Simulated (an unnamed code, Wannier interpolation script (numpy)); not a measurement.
## HfTc: Hall response under strain

Aim: follow the Hall conductivities of HfTc as the cell is strained.

Program: the unnamed code. Level of theory: PBE, plane waves, spinors with spin–orbit coupling; Wannier interpolation. Results are calculated unless marked as measured.

Most raw output is cut from this account.

## Step 1: The starting structure

Symmetry: Pm-3m, No. 221, cubic system. The conventional cell has a = 3.270 Å, b = 3.270 Å, c = 3.270 Å, α = 90.00°, β = 90.00°, γ = 90.00°. Nearest to Hf lie 8 Tc at 2.83 Å. Tc has 8 Hf at 2.83 Å nearest. Farther neighbours are not listed.

The cell is taken from the Crystallography Open Database. 

## Step 2: SCF on spinors, the unnamed code

Without spin–orbit coupling the spin Hall conductivity of a non-magnetic crystal vanishes, so the run uses two-component states. It also sets the energy scale for the windows of the Wannier step. A path through the zone is solved too, as a test for the model.

File input.yaml:

```yaml
crystal:
  lattice:
    - [3.27, 0.0, 0.0]
    - [0.0, 3.27, 0.0]
    - [0.0, 0.0, 3.27]
  atoms:
    - { symbol: Hf, position: [0.0, 0.0, 0.0] }
    - { symbol: Tc, position: [0.5, 0.5, 0.5] }
kpoints:
  mp_grid: { grid: [7, 7, 7] }
  band_path:
    path:
      - [0.0, 0.0, 0.0]
      - [0.0, 0.5, 0.0]
      - [0.5, 0.5, 0.0]
      - [0.0, 0.0, 0.0]
      - [0.5, 0.5, 0.5]
      - [0.0, 0.5, 0.0]
    npoints: 15
scf:
  occupations: { method: fermi_dirac, width: 0.05 }
  n_extra_bands: 27
  max_iter: 120
hamiltonian:
  xc: pbe
magnetization:
  noncollinear: true
  spin_orbit: true
output:
  write_bands: true
  eigenvalues: true
checkpoint:
  write: ck
```

Run with:

```console
> dft run input.yaml --threads 2 --pin off --max-ram 5120MiB --backend cpu --events-out ev --progress --plain --runs-dir out
```

Elapsed: 39 s, on 2 threads of Arm Neoverse N1, shared host; peak memory 0.54 GiB; 76 s of CPU time.

This step gave:

```yaml
fermi_energy: 21.28 eV
```

The run, held to time reversal, converged; its Fermi energy lies at 21.28 eV on this program's zero.

## Step 3: Overlaps and projections

Hall sums need up to millions of k-points, far too many to solve directly. Wannier functions carry the Hamiltonian from a coarse mesh to any point. States in the frozen window are kept exactly on the mesh, and the wide outer window gives the s and p orbitals states to project on.

Trial orbitals: Hf 6s, Hf 6p, Hf 5d, Tc 5s, Tc 5p and Tc 4d (36 spinor functions). The windows are counted from the Fermi energy of the run before: outer to 36.9 eV above it, frozen to 3.0 eV.

input.yaml, the sections that differ from step 2:

```yaml
kpoints:
  mp_grid: { grid: [7, 7, 7] }
checkpoint:
  read: ck
output:
  wannier:
    kmesh: [4, 4, 4]
    projections:
      - { species: Hf, l: s, shell: 6 }
      - { species: Hf, l: p, shell: 6 }
      - { species: Hf, l: d, shell: 5 }
      - { species: Tc, l: s, shell: 5 }
      - { species: Tc, l: p, shell: 5 }
      - { species: Tc, l: d, shell: 4 }
    seedname: w
    disentanglement:
      window: [14.31, 58.22]
      frozen_window: [14.31, 24.28]
      conv_tol: 1.0e-07
      mix: 1.0
    minimise: true
    conv_tol: 1.0e-05
    max_iter: 1500
    write_tb: true
# crystal, scf, hamiltonian, magnetization: as in step 2
```

Wall time 81 s (2 threads); peak memory 0.81 GiB; 2.6 min of CPU time.

This step gave:

```
gauge-invariant spread                         : 35.31 Å²
total spread                                   : 42.35 Å²
line searches of the spread                    : 29
subspace iterations                            : 64
mean miss of frozen states between mesh points : 0.007764 eV
```

The run warns that some states missed the solver's threshold; the test on the path below shows whether that reached the model.

## Step 4: Berry-phase sums

Now the model is summed over the zone. Several meshes show the convergence; the finer ones use the symmetry of the state to skip equivalent points.

A script picks the subspace from the projections, lowers the spread by a short descent, and takes spin and orbital operators from the orthonormalised projections. Pairs of states closer than 0.02 eV are damped in the spin and orbital sums (the key broadening serves the optics alone). Meshes are rounded to multiples of the Wannier mesh, and the results are averaged over the point group, which imposes its zeros and equalities. The tops of the windows are set anew from the energies on the Wannier mesh. 

File berry.in:

```
seed = w
model = projections
fermi_energy = 21.28475
temperature = 300
threads = 2
electrons = 11
meshes = 20 20 20  44 44 44  64 64 64
reduce_mesh = true
outer_window = 14.31 57.80
frozen_window = 14.31 24.28
subspace_iterations = 15
spread_steps = 150
start = atomic
broadening = 0.05
bands_file = bands.tsv
path = 0 0 0  0 0.5 0  0.5 0.5 0  0 0 0  0.5 0.5 0.5  0 0.5 0
check_window = 1.5
```

Run with:

```console
> python berry.py berry.in
```

It took 76 s on 2 threads; peak memory 0.36 GiB; 2.3 min of CPU time.

Counting electrons on the dense mesh moves the Fermi energy by +31 meV from the typed one; the mesh and smearing of the self-consistent run and the miss of the model all enter. All sums of the script use the moved value.

The model follows the run's bands within 1.5 eV of the Fermi energy to 33 meV r.m.s. and 166 meV at worst, inside the 50 and 400 meV that were set as limits.

On the meshes from coarse to fine the spin Hall component z:xy at 300 K reads -74, -77 and -78 (hbar/e) S/cm. The last step changes it by under 1 %, so at the Fermi energy the sum has settled for this model.

T = 300 K, mesh [64, 64, 64]. The spin Hall conductivity, z:xy = x:yz = y:zx by shift of the Fermi energy, zero at the neutral filling:

| shift of the Fermi energy (eV) | spin Hall conductivity, z:xy = x:yz = y:zx ((hbar/e) S/cm) |
| --- | --- |
| -1.50 | -149 |
| -1.40 | -253 |
| -1.35 | -271 |
| -1.25 | -392 |
| -1.20 | -428 |
| -1.10 | -498 |
| -1.00 | -623 |
| -0.95 | -550 |
| -0.85 | -122 |
| -0.75 | 373 |
| -0.70 | 527 |
| -0.60 | 625 |
| -0.55 | 624 |
| -0.45 | 398 |
| -0.35 | 51.6 |
| -0.30 | -36.4 |
| -0.20 | -91.9 |
| -0.10 | -105 |
| -0.05 | -98.2 |
| 0.00 | -77.5 |
| 0.05 | -55.8 |
| 0.10 | -39.7 |
| 0.20 | -14.2 |
| 0.30 | 13.6 |
| 0.35 | 28.6 |
| 0.45 | 63.8 |
| 0.55 | 85.6 |
| 0.60 | 79.2 |
| 0.70 | 66.8 |
| 0.75 | 66.3 |
| 0.85 | 69.6 |
| 0.95 | 74.9 |
| 1.00 | 78 |
| 1.10 | 84.6 |
| 1.20 | 92.6 |
| 1.25 | 97.1 |
| 1.35 | 107 |
| 1.40 | 114 |
| 1.50 | 131 |

## Step 5: Self-consistent run, the unnamed code

The cell is changed (axial strain -0.040, counted from the unstrained cell), and the chain is run anew.

The cell differs from the one that the last finished run ended in (a 3.270 → 3.337 Å, b 3.270 → 3.337 Å, c 3.270 → 3.139 Å).

input.yaml, the sections that differ from step 3:

```yaml
crystal:
  lattice:
    - [3.33742977, 0.0, 0.0]
    - [0.0, 3.33742977, 0.0]
    - [0.0, 0.0, 3.1392]
  atoms:
    - { symbol: Hf, position: [0.0, 0.0, 0.0] }
    - { symbol: Tc, position: [0.5, 0.5, 0.5] }
kpoints:
  mp_grid: { grid: [6, 6, 7] }
  band_path:
    path:
      - [0.0, 0.0, 0.0]
      - [0.0, 0.5, 0.0]
      - [0.5, 0.5, 0.0]
      - [0.0, 0.0, 0.0]
      - [0.0, 0.0, 0.5]
      - [0.0, 0.5, 0.5]
    npoints: 15
output:
  write_bands: true
  eigenvalues: true
checkpoint:
  write: ck
# scf, hamiltonian, magnetization: as in step 3
```

Run with:

```console
> dft run input.yaml --threads 2 --pin off --max-ram 5120MiB --backend cpu --events-out ev --progress --plain --runs-dir out
```

Run time: 52 s. Hardware: 2 threads; peak memory 0.59 GiB; 1.7 min of CPU time.

Numbers from this step:

- Fermi energy: 21.39 eV

The run, held to time reversal, converged; its Fermi energy lies at 21.39 eV on this program's zero.

## Step 6: Overlaps and projections

The Wannier step is made anew for this run.

Trial orbitals: Hf 6s, Hf 6p, Hf 5d, Tc 5s, Tc 5p and Tc 4d (36 spinor functions). The windows are counted from the Fermi energy of the run before: outer to 36.9 eV above it, frozen to 3.0 eV.

input.yaml, the sections that differ from step 5:

```yaml
kpoints:
  mp_grid: { grid: [6, 6, 7] }
checkpoint:
  read: ck
output:
  wannier:
    kmesh: [4, 4, 5]
    projections:
      - { species: Hf, l: s, shell: 6 }
      - { species: Hf, l: p, shell: 6 }
      - { species: Hf, l: d, shell: 5 }
      - { species: Tc, l: s, shell: 5 }
      - { species: Tc, l: p, shell: 5 }
      - { species: Tc, l: d, shell: 4 }
    seedname: w
    disentanglement: { window: [14.31, 58.32], frozen_window: [14.31, 24.39] }
# crystal, scf, hamiltonian, magnetization: as in step 5
```

Elapsed: 2.1 min, on 2 threads; peak memory 0.93 GiB.

The run warns that some states missed the solver's threshold; the test on the path below shows whether that reached the model.

The run wrote the overlaps, projections and energies for the next step.

## Step 7: Interpolation on dense meshes

The script again builds its own model from the overlaps and sums it.

File berry.in:

```
seed = w
model = projections
fermi_energy = 21.38763
temperature = 300
threads = 2
electrons = 11
meshes = 16 16 20  32 32 40  52 52 65
reduce_mesh = true
outer_window = 14.31 58.08
frozen_window = 14.31 24.39
subspace_iterations = 15
spread_steps = 150
start = atomic
broadening = 0.1
bands_file = bands.tsv
path = 0 0 0  0 0.5 0  0.5 0.5 0  0 0 0  0 0 0.5  0 0.5 0.5
check_window = 1.5
```

Run with:

```console
> python berry.py berry.in
```

Elapsed: 93 s, on 2 threads; peak memory 0.42 GiB; 2.8 min of CPU time.

The model follows the run's bands within 1.5 eV of the Fermi energy to 27 meV r.m.s. and 118 meV at worst, inside the 50 and 400 meV that were set as limits.

On the meshes from coarse to fine the spin Hall component z:xy at 300 K reads -266, -271 and -265 (hbar/e) S/cm. The last step changes it by about 2 %, so at the Fermi energy the sum has settled for this model.

## Step 8: SCF on spinors, the unnamed code

The cell is changed (volume strain +0.060, counted from the unstrained cell), and the chain is run anew.

The cell differs from the one that the last finished run ended in (c 3.139 → 3.334 Å; other edges change by under 0.2 %).

input.yaml, the sections that differ from step 6:

```yaml
crystal:
  lattice:
    - [3.33413393, 0.0, 0.0]
    - [0.0, 3.33413393, 0.0]
    - [0.0, 0.0, 3.33413393]
  atoms:
    - { symbol: Hf, position: [0.0, 0.0, 0.0] }
    - { symbol: Tc, position: [0.5, 0.5, 0.5] }
kpoints:
  mp_grid: { grid: [6, 6, 6] }
  band_path:
    path:
      - [0.0, 0.0, 0.0]
      - [0.0, 0.5, 0.0]
      - [0.5, 0.5, 0.0]
      - [0.0, 0.0, 0.0]
      - [0.5, 0.5, 0.5]
      - [0.0, 0.5, 0.0]
    npoints: 15
output:
  write_bands: true
  eigenvalues: true
checkpoint:
  write: ck
# scf, hamiltonian, magnetization: as in step 6
```

Run with:

```console
> dft run input.yaml --threads 2 --pin off --max-ram 5120MiB --backend cpu --events-out ev --progress --plain --runs-dir out
```

The job ended after 45 s (2 threads; peak memory 0.55 GiB).

Numbers from this step:

```yaml
fermi_energy: 19.94 eV
```

The run, held to time reversal, converged; its Fermi energy lies at 19.94 eV on this program's zero.

## Step 9: The Wannier set

Trial orbitals: Hf 6s, Hf 6p, Hf 5d, Tc 5s, Tc 5p and Tc 4d (36 spinor functions). The windows are counted from the Fermi energy of the run before: outer to 35.5 eV above it, frozen to 3.0 eV.

input.yaml, the sections that differ from step 8:

```yaml
kpoints:
  mp_grid: { grid: [6, 6, 6] }
checkpoint:
  read: ck
output:
  wannier:
    kmesh: [4, 4, 4]
    projections:
      - { species: Hf, l: s, shell: 6 }
      - { species: Hf, l: p, shell: 6 }
      - { species: Hf, l: d, shell: 5 }
      - { species: Tc, l: s, shell: 5 }
      - { species: Tc, l: p, shell: 5 }
      - { species: Tc, l: d, shell: 4 }
    seedname: w
    disentanglement: { window: [13.12, 55.46], frozen_window: [13.12, 22.94] }
# crystal, scf, hamiltonian, magnetization: as in step 8
```

The job ended after 79 s (2 threads; peak memory 0.83 GiB; 2.5 min of CPU time).

The run warns that some states missed the solver's threshold; the test on the path below shows whether that reached the model.

The run wrote the overlaps, projections and energies for the next step.

## Step 10: Sums over the zone

File berry.in:

```
seed = w
model = projections
fermi_energy = 19.93586
temperature = 300
threads = 2
electrons = 11
meshes = 20 20 20  40 40 40  64 64 64
reduce_mesh = true
outer_window = 13.12 55.11
frozen_window = 13.12 22.94
subspace_iterations = 15
spread_steps = 150
start = atomic
l_leaves_out = 2 5  # p shells of the metals
broadening = 0.2
bands_file = bands.tsv
path = 0 0 0  0 0.5 0  0.5 0.5 0  0 0 0  0.5 0.5 0.5  0 0.5 0
check_window = 1.5
```

Run with:

```console
> python berry.py berry.in
```

Wall time 96 s (2 threads); peak memory 0.45 GiB; 2.8 min of CPU time.

Counting electrons on the dense mesh moves the Fermi energy by +42 meV from the typed one; the mesh and smearing of the self-consistent run and the miss of the model all enter. All sums of the script use the moved value.

The model follows the run's bands within 1.5 eV of the Fermi energy to 27 meV r.m.s. and 107 meV at worst, inside the 50 and 400 meV that were set as limits.

On the meshes from coarse to fine the spin Hall component z:xy at 300 K reads -52, -55 and -55 (hbar/e) S/cm. The last step changes it by under 1 %, so at the Fermi energy the sum has settled for this model.

## Step 11: Trends

```csv
run,spin Hall conductivity ((hbar/e) S/cm),"miss along the path near the Fermi energy, r.m.s. (eV)",core-minutes
unstrained,-78,0.0334,6.5
axial strain -0.040,-265,0.0271,9.0
volume strain +0.060,-55,0.0267,7.3
```

The runs together, line z:xy. Table of spin Hall conductivity, z:xy by shift of the Fermi energy, zero at the neutral filling; values in (hbar/e) S/cm:

| shift of the Fermi energy (eV) | unstrained | axial strain -0.040 | volume strain +0.060 |
| --- | --- | --- | --- |
| -1.50 | -149 | -162 | 149 |
| -1.40 | -253 | -151 | 185 |
| -1.35 | -271 | -170 | 127 |
| -1.25 | -392 | -186 | 74.2 |
| -1.20 | -428 | -249 | -63.7 |
| -1.10 | -498 | -468 | -324 |
| -1.00 | -623 | -370 | -486 |
| -0.95 | -550 | -240 | -540 |
| -0.85 | -122 | 38.7 | -309 |
| -0.75 | 373 | 249 | 301 |
| -0.70 | 527 | 309 | 546 |
| -0.60 | 625 | 348 | 729 |
| -0.55 | 624 | 350 | 798 |
| -0.45 | 398 | 299 | 641 |
| -0.35 | 51.6 | 169 | 222 |
| -0.30 | -36.4 | 88.5 | 75.6 |
| -0.20 | -91.9 | -91.6 | -49.4 |
| -0.10 | -105 | -256 | -82 |
| -0.05 | -98.2 | -289 | -77.4 |
| 0.00 | -77.5 | -265 | -55.4 |
| 0.05 | -55.8 | -212 | -26.8 |
| 0.10 | -39.7 | -146 | -3.2 |
| 0.20 | -14.2 | -40 | 31.7 |
| 0.30 | 13.6 | 26.6 | 62.9 |
| 0.35 | 28.6 | 57.4 | 73.9 |
| 0.45 | 63.8 | 120 | 104 |
| 0.55 | 85.6 | 143 | 118 |
| 0.60 | 79.2 | 134 | 111 |
| 0.70 | 66.8 | 107 | 103 |
| 0.75 | 66.3 | 102 | 103 |
| 0.85 | 69.6 | 102 | 106 |
| 0.95 | 74.9 | 106 | 111 |
| 1.00 | 78 | 109 | 114 |
| 1.10 | 84.6 | 118 | 120 |
| 1.20 | 92.6 | 131 | 129 |
| 1.25 | 97.1 | 141 | 135 |
| 1.35 | 107 | 168 | 150 |
| 1.40 | 114 | 191 | 160 |
| 1.50 | 131 | 262 | 181 |

The three components z:xy, x:yz and y:zx, in (ħ/e) S/cm:

| run | z:xy | x:yz | y:zx |
| --- | --- | --- | --- |
| unstrained | -78 | -78 | -78 |
| axial strain -0.040 | -265 | -160 | -190 |
| volume strain +0.060 | -55 | -55 | -55 |

## Step 12: What came out

* spin Hall conductivity z:xy, unstrained: -78 (hbar/e) S/cm
* spin Hall conductivity z:xy, axial strain -0.040: -265 (hbar/e) S/cm
* spin Hall conductivity z:xy, volume strain +0.060: -55 (hbar/e) S/cm

In words: The component that moves most, z:xy, spans -265 to -55 (ħ/e) S/cm over the 3 runs whose values stand. Atoms moved with the cell and were not relaxed. The key l_leaves_out is set in some of the runs alone, so the orbital Hall values in their logs rest on different operators. Some of the Wannier steps also ran the program's own minimisation, which adds to their cost and isn't used in the sums. Axial strain changes the main axis by the stated share at fixed volume. Only the intrinsic part is computed; wherever there are carriers, scattering adds side-jump and skew parts of either sign.

[Logs and program files are shortened in this print: banners, set-up blocks, solver, clock and traceback lines can be left out without a mark of their own.]

[Logs are printed without paths, hosts, clocks, repeated set-up lines and the standing remarks that a program may print on its own settings, such as how far it seeks lower states.]

[Hosts, paths, dates, database ids (printed as entryN), source tags and the programs' standing remarks are cut or masked in the printed files.]

[Where a cell is said to come from a database of computed structures, the database is the Materials Project.]

[Lattice constants of own cells that a recipe calls measured were typed without a cited source.]
